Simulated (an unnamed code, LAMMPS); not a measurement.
# Elastic response of rapidly quenched Si57Al14Cu29 (at. %) (111 atoms): runs compared

Aim: relax rapidly quenched Si57Al14Cu29 (at. %) (111 atoms), then change its volume and shape to read moduli from the stress.

Computed with the unnamed code: Kohn-Sham DFT, PBE, PAW (set soft_1), plane waves.

### 1. The cell as built

The cell holds 111 atoms: 63 Si, 16 Al and 32 Cu. Cell: a = 12.190 Å, b = 12.190 Å, c = 12.190 Å, α = 90.0°, β = 90.0°, γ = 90.0°. 111 atoms (63 Si, 16 Al, 32 Cu) placed at random at 3.66 g/cm³, melted at 2000 K for 10 ps at fixed volume with the MEAM Al-Si-Mg-Cu-Fe potential (Jelinek et al., Phys. Rev. B 85, 245102 (2012)). Quenched from 2000 K to 300 K at 10 K/ps and zero pressure, held 5 ps, then minimised at fixed cell.

Limits known from the start: The quench rate of 10 K/ps is many orders above laboratory rates, so the cell is likely richer in defects and strain than a real sample. The network of bonds at the start is that of the classical potential that made the cell, and needn't be the one that DFT or experiment would give. Sampling is at Γ alone.

### 2. The reference run

The reference is a single point at the end of the relaxation.

Every strained cell starts from the geometry of this run, and its atoms are relaxed with the cell held.

Its input, with most atom lines left out:

```yaml
crystal:
  lattice:
    - [12.20398, -0.08193, 0.13822]
    - [-0.08193, 12.13109, 0.03097]
    - [0.13822, 0.03097, 11.70527]
  atoms:
    - { symbol: Si, position: [0.69663, 0.90411, 0.32951] }
    - { symbol: Si, position: [0.35931, 0.50398, 0.61236] }
    - { symbol: Si, position: [0.47325, 0.18305, 0.69516] }
    - { symbol: Si, position: [0.16046, 0.50856, 0.66967] }
    - { symbol: Si, position: [0.8543, 0.77877, 0.34563] }
    - { symbol: Si, position: [0.65307, 0.10635, 0.97239] }
    - { symbol: Si, position: [0.9873, 0.61889, 0.11038] }
    [... atom lines 8 to 111 left out ...]
kpoints:
  mp_grid: { grid: [1, 1, 1] }
hamiltonian:
  xc: pbe
  pseudopotentials: { kind: paw, paw: { folder: soft_1 } }
scf:
  occupations: { method: gaussian, width: 0.025 }
output:
  forces: true
  stress: true
  populations: true
  dos:
    method: { smearing: { sigma: 0.1 } }
    de: 0.1
    projected: { site_lists: { Al: [Al], Cu: [Cu], Si: [Si] } }
  eigenvalues: true
  write_density: true
  write_potential: true
  volumetric_format: npy
```

```
free energy per atom   : -2348.1385 eV/atom
r.m.s. force component : 0.01281 eV/Å
pressure               : -0.008677 GPa
```

Filled and empty levels are parted by 0.199 eV (at Γ alone); a semilocal functional tends to put such gaps too low. In a disordered cell it changes from sample to sample, and tail or defect levels can set it.

### 3. The runs

Each row is one run, on 4 threads of Arm Neoverse V1, shared host. The free energy is the program's total, comparable only between runs with the same functional, potentials and atoms.

```tsv
run	atoms	outcome	ionic steps, all passes	free energy (eV)	time	host memory (GiB)
Single point at the start	111	converged	-	-260620.615	50 s	2.8
Cell and atoms relaxed	111	converged	45	-260643.370	25 min	3.0
Single point at the relaxed geometry	111	converged	-	-260643.370	69 s	2.8
Volume -3 %	111	converged	4	-260642.962	2.7 min	2.7
Volume +3 %	111	converged	18	-260643.476	12 min	2.9
Volume -6 %	111	converged	21	-260642.542	12 min	2.6
Volume +6 %	111	converged	42	-260643.108	28 min	2.9
Volume -10 %	111	converged	26	-260640.039	14 min	2.5
Stretched by 1 % along x	111	converged	3	-260643.306	2.1 min	2.8
Compressed by 1 % along x	111	converged	3	-260643.298	2.1 min	2.7
Sheared by 2 % in xy	111	converged	3	-260643.271	2.1 min	2.8
```

In some runs the program notes that the SCF threshold is loose for the stress.

### 4. Pressure against volume

Atoms are relaxed at each volume, in the scaled cell.

```tsv
volume change (%)	volume (Å³/atom)	energy change (meV/atom)	pressure (GPa)	largest move on relaxing (Å)	bonds	gap (eV)
-10	14.048	30.01	7.83	1.39	476	0.198
-6	14.673	7.46	4.42	1.13	445	0.226
-3	15.141	3.68	2.66	0.09	420	0.197
+0	15.609	0.00	-0.01	-	417	0.199
+3	16.077	-0.95	-1.81	0.90	405	0.282
+6	16.546	2.36	-3.48	1.05	405	0.188
```

### 5. Uniaxial strain and shear

Stress (GPa, compression positive) less that of the relaxed cell, atoms relaxed:

```tsv
strain	xx	yy	zz	xy	energy change (meV/atom)
stretched by 1 % along x	-1.425	-0.426	-0.550	-0.039	0.58
compressed by 1 % along x	1.535	0.532	0.627	0.036	0.65
sheared by 2 % in xy	-0.031	0.012	0.031	-1.038	0.89
```

### 6. What came out

The bulk modulus, from the slope of pressure against ln V over the three points nearest the relaxed volume, is 74.7 GPa; between neighbouring points the slope runs 78, 56, 88, 61 and 58 GPa from the smallest volume up, without a steady fall, so no pressure derivative is given. The count of bonds runs from 405 to 476 over the series, so at some points contacts cross the cutoffs. At -10 %, -6 %, +3 % and +6 % some atom moved by over 0.5 Å on relaxing, so those points may sit in another local minimum. At +3 % the energy lies below that of a less strained cell, so the structure found a lower minimum there. The curvature of the energy over the same three points gives 31.2 GPa instead, so stress and energy disagree and the modulus is uncertain by that much. The gap goes from 0.198 eV at the smallest volume to 0.188 eV at the largest, not monotonically (lowest 0.188, highest 0.282 eV), on the run's k-points. In the Cartesian axes of the cell, finite differences give C11 = 148, C12 = 47.9, C13 = 58.8 and C66 = 51.9 GPa (the shear of 2 % is the engineering strain, εxy = 0.01). The mean of C11, C12 and C13, which equals the bulk modulus in a cubic or isotropic solid, is 84.9 GPa: it lies 14 % over the bulk modulus from the volumes. For an isotropic solid C66 would equal (C11 − C12)/2 = 50.0 GPa; so small a sample needn't be isotropic, and C66 rests on one shear. With the bulk modulus and C66 as K and G, Young's modulus would be about 126 GPa and Poisson's ratio 0.22.

Caveats: Strains are finite and relaxations stop at the force tolerance of the input, which can leave moduli too stiff; they are those of a static cell at zero temperature. Volumes are changed with the cell's shape held, so in an anisotropic solid the modulus lies over the one under free hydrostatic load. The program notes that the SCF threshold of the relaxations is loose for the stress.

The DFT runs together took 1.7 h of wall time.

[Logs are printed without paths, hosts, clocks, repeated set-up lines and the standing remarks that a program may print on its own settings, such as how far it seeks lower states.]

[Hosts, paths, dates, database ids (printed as entryN), source tags and the programs' standing remarks are cut or masked in the printed files.]
